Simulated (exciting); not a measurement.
## Ca2NF: the N K edge from the Bethe–Salpeter equation

Aim: the N K absorption edge of Ca2NF with the electron–hole interaction treated explicitly, and what each term of the kernel does.

Calculated with exciting sodium; X-ray absorption, core-level Bethe-Salpeter equation, exchange and statically screened direct term, Tamm-Dancoff, all-electron LAPW+lo LDA.

## 1. Set-up

Symmetry: I4_1/amd, No. 141, tetragonal system. Conventional cell: a = 4.919 Å, b = 4.919 Å, c = 10.403 Å, α = 90.00°, β = 90.00°, γ = 90.00°. Nearest to Ca lie 3 N at 2.37 to 2.47 Å and 3 F at 2.47 to 2.83 Å. F has 6 Ca at 2.47 to 2.83 Å nearest. Nearest to N lie 6 Ca at 2.37 to 2.47 Å. Farther neighbours and most contacts between anions are not listed.

Coordinates:

```cif
data_structure
_symmetry_space_group_name_H-M 'P 1'
_symmetry_Int_Tables_number 1
_cell_length_a 6.2572
_cell_length_b 6.2572
_cell_length_c 6.2572
_cell_angle_alpha 133.710
_cell_angle_beta 133.710
_cell_angle_gamma 67.541
_cell_volume 125.85
loop_
_atom_site_label
_atom_site_type_symbol
_atom_site_fract_x
_atom_site_fract_y
_atom_site_fract_z
_atom_site_occupancy
Ca1 Ca 0.47791 0.97791 0.50000 1
Ca2 Ca 0.72791 0.72791 0.00000 1
Ca3 Ca 0.02209 0.52209 0.50000 1
Ca4 Ca 0.27209 0.27209 0.00000 1
F5 F 0.00000 0.00000 0.00000 1
F6 F 0.75000 0.25000 0.50000 1
N7 N 0.25000 0.75000 0.50000 1
N8 N 0.50000 0.50000 0.00000 1
```

Differences between curves are given as r.m.s. difference over r.m.s. height.

## 2. The self-consistent potential

The species files are the program's own, with muffin-tin radii set in the input.

File input.xml:

```
<input>
  <title>Ca2NF</title>
  <structure speciespath="." autormt="false" epslat="1.0e-5">
    <crystal>
      <basevect>-4.6476793575 4.6476793575 9.8292120142</basevect>
      <basevect>4.6476793575 -4.6476793575 9.8292120142</basevect>
      <basevect>4.6476793575 4.6476793575 -9.8292120142</basevect>
    </crystal>
    <species speciesfile="Ca.xml" rmt="2.464">
      <atom coord="0.4779080000 0.9779080000 0.5000000000"/>
      <atom coord="0.7279080000 0.7279080000 0.0000000000"/>
      <atom coord="0.0220920000 0.5220920000 0.5000000000"/>
      <atom coord="0.2720920000 0.2720920000 0.0000000000"/>
    </species>
    <species speciesfile="F.xml" rmt="2.064">
      <atom coord="0.0000000000 0.0000000000 0.0000000000"/>
      <atom coord="0.7500000000 0.2500000000 0.5000000000"/>
    </species>
    <species speciesfile="N.xml" rmt="1.882">
      <atom coord="0.2500000000 0.7500000000 0.5000000000"/>
      <atom coord="0.5000000000 0.5000000000 0.0000000000"/>
    </species>
  </structure>
  <groundstate do="fromscratch" xctype="LDA_PW" ngridk="3 3 4" rgkmax="6.5" gmaxvr="14" nempty="8" swidth="0.001" maxscl="100" epsengy="1e-5"/>
</input>
```

The run is started by

```bash
OMP_NUM_THREADS=1 mpirun -n 4 exciting
```

Numbers of over 12 decimals in the logs are rounded to 6 here.

The log of the run:

```text
EXCITING SODIUM started
********************************************************************************
* Ground-state run starting from atomic densities                              *
********************************************************************************
+ Starting initialization                                                      +
[... lattice and species ...]
 Spin treatment                             :    spin-unpolarised
 Number of Bravais lattice symmetries       :      16
[...]
valence-band maximum at   10      0.6667  0.6667  0.2500
     conduction-band minimum at    1      0.0000  0.0000  0.0000
+ Self-consistent loop stopped                                                 +
 STATE.OUT is written
********************************************************************************
* Groundstate module stopped                                                   *
********************************************************************************
 Total time spent (seconds)                 :        76.72
| EXCITING SODIUM stopped                                                      =
[key lines of the parts left out:]
Total energy                               :     -3023.07497654
Fermi energy                               :         0.17259508
```

Wall time 78 s (4 MPI ranks of Arm Neoverse V1, shared host).

The mesh shows a gap of 1.65 eV. Core levels (Dirac, from the valence top):

```tsv
atom	level	energy (eV)
Ca	1s1/2	-3929.3
Ca	2s1/2	-404.7
Ca	2p1/2	-328.6
Ca	2p3/2	-325.0
F	1s1/2	-651.7
N	1s1/2	-370.8
```

## 3. A richer basis for the empty states

Each species file gets more local orbitals, built from u and its energy derivative at 0.15 Ha and u at 0.9 Ha.

input.xml is that of step 2.

File SPECIES.xml, added lines:

```
<lo l="L">  <!-- L = 0, 1, 2 -->
  <wf matchingOrder="0" trialEnergy="0.1500" searchE="false"/>
  <wf matchingOrder="1" trialEnergy="0.1500" searchE="false"/>
  <wf matchingOrder="0" trialEnergy="0.9000" searchE="false"/>
</lo>
```

The run is started by

```bash
OMP_NUM_THREADS=1 mpirun -n 4 exciting
```

The log of the run:

```text
EXCITING SODIUM started
********************************************************************************
* Ground-state run starting from atomic densities                              *
********************************************************************************
+ Starting initialization                                                      +
[... lattice and species ...]
 Spin treatment                             :    spin-unpolarised
 Number of Bravais lattice symmetries       :      16
[...]
valence-band maximum at   10      0.6667  0.6667  0.2500
     conduction-band minimum at    1      0.0000  0.0000  0.0000
+ Self-consistent loop stopped                                                 +
 STATE.OUT is written
********************************************************************************
* Groundstate module stopped                                                   *
********************************************************************************
 Total time spent (seconds)                 :        85.40
| EXCITING SODIUM stopped                                                      =
[key lines of the parts left out:]
Total energy                               :     -3023.07755090
Fermi energy                               :         0.17264566
```

Run time: 87 s. Hardware: 4 MPI ranks.

Against the first ground state the total energy moves by -9 meV an atom and the gap by 0.00 eV.

## 4. Screening, kernels and BSE for N atom 7

The absorber has 2 Ca at 2.37 Å and 4 Ca at 2.47 Å (distorted octahedral, site symmetry -4m2).

Edit input.xml of step 3 so:

```diff
@@ -23,3 +23,20 @@
   </structure>
-  <groundstate do="fromscratch" xctype="LDA_PW" ngridk="3 3 4" rgkmax="6.5" gmaxvr="14" nempty="8" swidth="0.001" maxscl="100" epsengy="1e-5"/>
+  <groundstate do="skip" xctype="LDA_PW" ngridk="3 3 4" rgkmax="6.5" gmaxvr="14" nempty="8" swidth="0.001" maxscl="100" epsengy="1e-5"/>
+  <xs xstype="BSE" ngridk="2 2 3" ngridq="2 2 3" vkloff="0.097 0.273 0.493" rgkmax="6.5" nempty="66" gqmax="3" lmaxapwwf="5" lmaxemat="2" broad="0.01654" tevout="true">
+    <energywindow intv="13.242 14.859" points="439"/>
+    <screening screentype="full" nempty="96"/>
+    <BSE xas="true" xasspecies="3" xasatom="1" xasedge="K" bsetype="singlet" nstlxas="1 62"/>
+    <qpointset>
+      <qpoint>0 0 0</qpoint>
+    </qpointset>
+    <plan>
+      <doonly task="xsgeneigvec"/>
+      <doonly task="writepmatxs"/>
+      <doonly task="scrgeneigvec"/>
+      <doonly task="scrwritepmat"/>
+      <doonly task="screen"/>
+      <doonly task="scrcoulint"/>
+      <doonly task="exccoulint"/>
+    </plan>
+  </xs>
 </input>
```

File input.xml for the last start (plan only):

```
  <plan>
    <doonly task="bse"/>
  </plan>
```

The run is started by

```bash
OMP_NUM_THREADS=1 mpirun -n 4 exciting
OMP_NUM_THREADS=4 exciting
```

The log of the run:

```text
| EXCITING SODIUM started for task xsgeneigvec ( 301)                          =
One-shot GS runs for BSE calculations
One-shot GS runs for k+qmt/2 grids
Info(xsgeneigvec): Generating eigenvectors for Q-point      1
Info(xsgeneigvec): Generation of eigenvectors finished
| EXCITING SODIUM started for task writepmatxs ( 320)                          =
Info(writepmatxs): Momentum matrix elements finished
| EXCITING SODIUM started for task scrgeneigvec ( 401)                         =
One-shot GS runs for BSE calculations
One-shot GS runs for k+qmt/2 grids
[...]
Info(setup_bse_block): Setting up RR part of hamiltonian
Info(setup_bse_block): Singlet spin state
Info(bse): Diagonalizing RR Hamiltonian (TDA)
Info(bse): Invoking Lapack routine ZHEEVR
      1488 eigen solutions found in the interval:
         i1=       1 i2=    1488
Info(bse): Writing excition energies and oscillator strengths to text file.
Info(makespectrum_dist): Making spectrum using formula for coupling with time reversed AR basis.
Info(makespectrum_dist): Using formalism for vanishing momentum transfer.
Info(writederived): Writing quantities derived from the macroscopic dielectric function.
Info(bselauncher): Spectrum finished for iqmt=  1
Info(bselauncher): All done for BSE type singlet
```

It took 11 min on 4 MPI ranks.

Wall time by task: xsgeneigvec 7.1 s, writepmatxs 6.4 s, scrgeneigvec 6.4 s, scrwritepmat 5.6 s, screen 2.7 min, scrcoulint 2.6 min, exccoulint 5 min, bse 2.7 s.

The N K spectrum of N atom 7 (energy from the Kohn–Sham onset, core level to the lowest empty state found on the meshes used, 372.35 eV; the ground-state mesh sets it, and the shifted mesh has its lowest transition 0.37 eV above it; Im ε scaled to the maximum of the singlet run; cut below the end of the band set):

```tsv
E (eV)	isotropic	ε ⊥ c	ε ∥ c
-4.0	0.02	0.02	0.02
-3.5	0.03	0.03	0.02
-3.0	0.03	0.03	0.03
-2.5	0.04	0.04	0.04
-2.0	0.05	0.06	0.05
-1.5	0.07	0.08	0.06
-1.0	0.11	0.12	0.10
-0.5	0.21	0.23	0.17
0.0	0.42	0.47	0.32
0.5	0.82	0.88	0.69
1.0	1.00	1.05	0.89
1.5	0.85	0.93	0.71
2.0	0.72	0.77	0.63
2.5	0.72	0.70	0.78
3.0	0.70	0.66	0.78
3.5	0.71	0.59	0.93
4.0	0.69	0.63	0.82
4.5	0.75	0.76	0.71
5.0	0.59	0.62	0.53
5.5	0.45	0.48	0.40
6.0	0.42	0.48	0.29
6.5	0.46	0.58	0.22
7.0	0.35	0.42	0.23
7.5	0.32	0.34	0.26
8.0	0.44	0.45	0.42
8.5	0.42	0.38	0.51
9.0	0.33	0.27	0.44
9.5	0.24	0.19	0.35
10.0	0.21	0.16	0.29
10.5	0.19	0.16	0.26
11.0	0.17	0.14	0.23
11.5	0.18	0.15	0.23
12.0	0.23	0.21	0.27
12.5	0.24	0.23	0.24
13.0	0.22	0.21	0.22
13.5	0.17	0.17	0.18
14.0	0.14	0.14	0.12
14.5	0.13	0.13	0.12
15.0	0.12	0.12	0.12
15.5	0.13	0.12	0.14
16.0	0.15	0.15	0.15
16.5	0.14	0.14	0.13
17.0	0.14	0.15	0.13
17.5	0.15	0.16	0.14
18.0	0.14	0.14	0.14
18.5	0.16	0.15	0.18
19.0	0.20	0.19	0.23
19.5	0.22	0.21	0.25
20.0	0.25	0.25	0.26
20.5	0.32	0.35	0.26
21.0	0.39	0.44	0.30
```

Maxima (height): 1.0 eV (1.00), 2.6 eV (0.73), 3.6 eV (0.71), 4.5 eV (0.75), 6.5 eV (0.46), 8.2 eV (0.46) and 21.1 eV (0.39); 1 lower ones aren't listed.

The Hamiltonian has 1488 rows. The lowest groups of eigenvalues and the brightest ones, on the scale above (the program counts from the shifted mesh's onset, 0.37 eV higher). Core spinors bring spin-forbidden partners, so dark means forbidden by spin or by symmetry, and the shifted mesh splits states that symmetry would keep together:

```tsv
energy (eV)	states within 10 meV	relative strength
-0.325	2	0.16
-0.069	2	0.078
-0.049	2	0.20
0.007	2	0.19
0.387	2	0.40
0.428	1	dark
0.443	1	0.76
0.657	1	0.63
0.778	1	0.79
1.160	1	0.72
1.283	2	0.63
2.587	1	0.70
6.523	1	1.00
```

## 5. Independent particles

Edit input.xml of step 4 so:

```diff
@@ -27,3 +27,3 @@
     <screening screentype="full" nempty="96"/>
-    <BSE xas="true" xasspecies="3" xasatom="1" xasedge="K" bsetype="singlet" nstlxas="1 62"/>
+    <BSE xas="true" xasspecies="3" xasatom="1" xasedge="K" bsetype="IP" nstlxas="1 62"/>
     <qpointset>
@@ -32,9 +32,3 @@
     <plan>
-      <doonly task="xsgeneigvec"/>
-      <doonly task="writepmatxs"/>
-      <doonly task="scrgeneigvec"/>
-      <doonly task="scrwritepmat"/>
-      <doonly task="screen"/>
-      <doonly task="scrcoulint"/>
-      <doonly task="exccoulint"/>
+      <doonly task="bse"/>
     </plan>
```

The run is started by

```bash
OMP_NUM_THREADS=4 exciting
```

The log of the run:

```text
| EXCITING SODIUM started for task bse ( 445)                                  =
Info(bselauncher): Init time:    0.665336
Info(bselauncher): Setting up and diagonalizing BSE Hamiltonian.
Info(bselauncher): Using momentum transfer vectors from list :   1 to  1
Info(bselauncher): Distributing qmt-points over   1 processes.
Info(bselauncher): BSE type: IP
Info(bselauncher): Momentum transfer list index: iqmt=  1
Info(bselauncher): Momentum transfer: vqmtl=   0.000   0.000   0.000
Info(bse): Inspecting occupations...
Info(setranges_modxs): Number of non-reduced k-points:       12
[...]
highest unoccupied state:  94
  Opening gap with a scissor of:      0.000/H      0.000/eV
Info(select_transitions): Number of participating transitions:    1488
Info(bse): Selecting transitions...
Info(bse):bsegap (eV):   372.714339
Info(bse): IP requested, nothing much to do
Info(bse): Writing excition energies and oscillator strengths to text file.
Info(makespectrum_dist): Making spectrum using formula for coupling with time reversed AR basis.
Info(makespectrum_dist): Using formalism for vanishing momentum transfer.
Info(writederived): Writing quantities derived from the macroscopic dielectric function.
Info(bselauncher): Spectrum finished for iqmt=  1
Info(bselauncher): All done for BSE type IP
```

Elapsed: 1.5 s, on 4 threads.

Maxima (height): 5.8 eV (0.73), 7.5 eV (0.60), 9.5 eV (0.57), 13.4 eV (0.33) and 16.8 eV (0.19); 1 lower ones aren't listed. The spectrum differs from the singlet run by 60 % r.m.s. Moving the earlier curve by +2.9 eV leaves 34 %. The highest maximum lies at 5.8 eV (0.73), against 1.0 eV (1.00).

## 6. Exchange alone

Edit input.xml of step 5 so:

```diff
@@ -27,3 +27,3 @@
     <screening screentype="full" nempty="96"/>
-    <BSE xas="true" xasspecies="3" xasatom="1" xasedge="K" bsetype="IP" nstlxas="1 62"/>
+    <BSE xas="true" xasspecies="3" xasatom="1" xasedge="K" bsetype="RPA" nstlxas="1 62"/>
     <qpointset>
```

The run is started by

```bash
OMP_NUM_THREADS=4 exciting
```

The log of the run:

```text
| EXCITING SODIUM started for task bse ( 445)                                  =
Info(bselauncher): Init time:    0.667492
Info(bselauncher): Setting up and diagonalizing BSE Hamiltonian.
Info(bselauncher): Using momentum transfer vectors from list :   1 to  1
Info(bselauncher): Distributing qmt-points over   1 processes.
Info(bselauncher): BSE type: RPA
Info(bselauncher): Momentum transfer list index: iqmt=  1
Info(bselauncher): Momentum transfer: vqmtl=   0.000   0.000   0.000
Info(bse): Inspecting occupations...
Info(setranges_modxs): Number of non-reduced k-points:       12
[...]
Info(setup_bse_block): Setting up RR part of hamiltonian
Info(setup_bse_block): Using RPA approximation
Info(bse): Diagonalizing RR Hamiltonian (TDA)
Info(bse): Invoking Lapack routine ZHEEVR
      1488 eigen solutions found in the interval:
         i1=       1 i2=    1488
Info(bse): Writing excition energies and oscillator strengths to text file.
Info(makespectrum_dist): Making spectrum using formula for coupling with time reversed AR basis.
Info(makespectrum_dist): Using formalism for vanishing momentum transfer.
Info(writederived): Writing quantities derived from the macroscopic dielectric function.
Info(bselauncher): Spectrum finished for iqmt=  1
Info(bselauncher): All done for BSE type RPA
```

The job ended after 4.5 s (4 threads).

Maxima (height): 5.9 eV (0.70), 7.5 eV (0.60), 9.6 eV (0.58), 13.4 eV (0.34) and 16.8 eV (0.19); 1 lower ones aren't listed. The spectrum differs from the independent-particle run by 4 % r.m.s.

## 7. Direct term alone

Edit input.xml of step 6 so:

```diff
@@ -27,3 +27,3 @@
     <screening screentype="full" nempty="96"/>
-    <BSE xas="true" xasspecies="3" xasatom="1" xasedge="K" bsetype="RPA" nstlxas="1 62"/>
+    <BSE xas="true" xasspecies="3" xasatom="1" xasedge="K" bsetype="triplet" nstlxas="1 62"/>
     <qpointset>
```

The run is started by

```bash
OMP_NUM_THREADS=4 exciting
```

The log of the run:

```text
| EXCITING SODIUM started for task bse ( 445)                                  =
Info(bselauncher): Init time:    0.664994
Info(bselauncher): Setting up and diagonalizing BSE Hamiltonian.
Info(bselauncher): Using momentum transfer vectors from list :   1 to  1
Info(bselauncher): Distributing qmt-points over   1 processes.
Info(bselauncher): BSE type: triplet
Info(bselauncher): Momentum transfer list index: iqmt=  1
Info(bselauncher): Momentum transfer: vqmtl=   0.000   0.000   0.000
Info(bse): Inspecting occupations...
[...]
Info(setup_bse_block): Setting up RR part of hamiltonian
Info(setup_bse_block): Triplet spin state
Info(bse): Diagonalizing RR Hamiltonian (TDA)
Info(bse): Invoking Lapack routine ZHEEVR
      1488 eigen solutions found in the interval:
         i1=       1 i2=    1488
Info(bse): Writing excition energies and oscillator strengths to text file.
Info(makespectrum_dist): Making spectrum using formula for coupling with time reversed AR basis.
Info(makespectrum_dist): Using formalism for vanishing momentum transfer.
Info(writederived): Writing quantities derived from the macroscopic dielectric function.
Info(bselauncher): Spectrum finished for iqmt=  1
Info(bselauncher): All done for BSE type triplet
```

Elapsed: 4.5 s, on 4 threads.

Maxima (height): 0.9 eV (1.09), 2.6 eV (0.74), 3.5 eV (0.71), 4.4 eV (0.72) and 6.4 eV (0.44); 3 lower ones aren't listed. Against the singlet run the r.m.s. difference is 7 %. The highest maximum lies at 0.9 eV (1.09), against 1.0 eV (1.00).

(Part 1 of 2 ends here.)

[Banner, clock and machine lines of the logs are left out without a mark of their own.]

[Logs are printed without paths, hosts, clocks, repeated set-up lines and the standing remarks that a program may print on its own settings, such as how far it seeks lower states.]

[Hosts, paths, dates, database ids (printed as entryN), source tags and the programs' standing remarks are cut or masked in the printed files.]
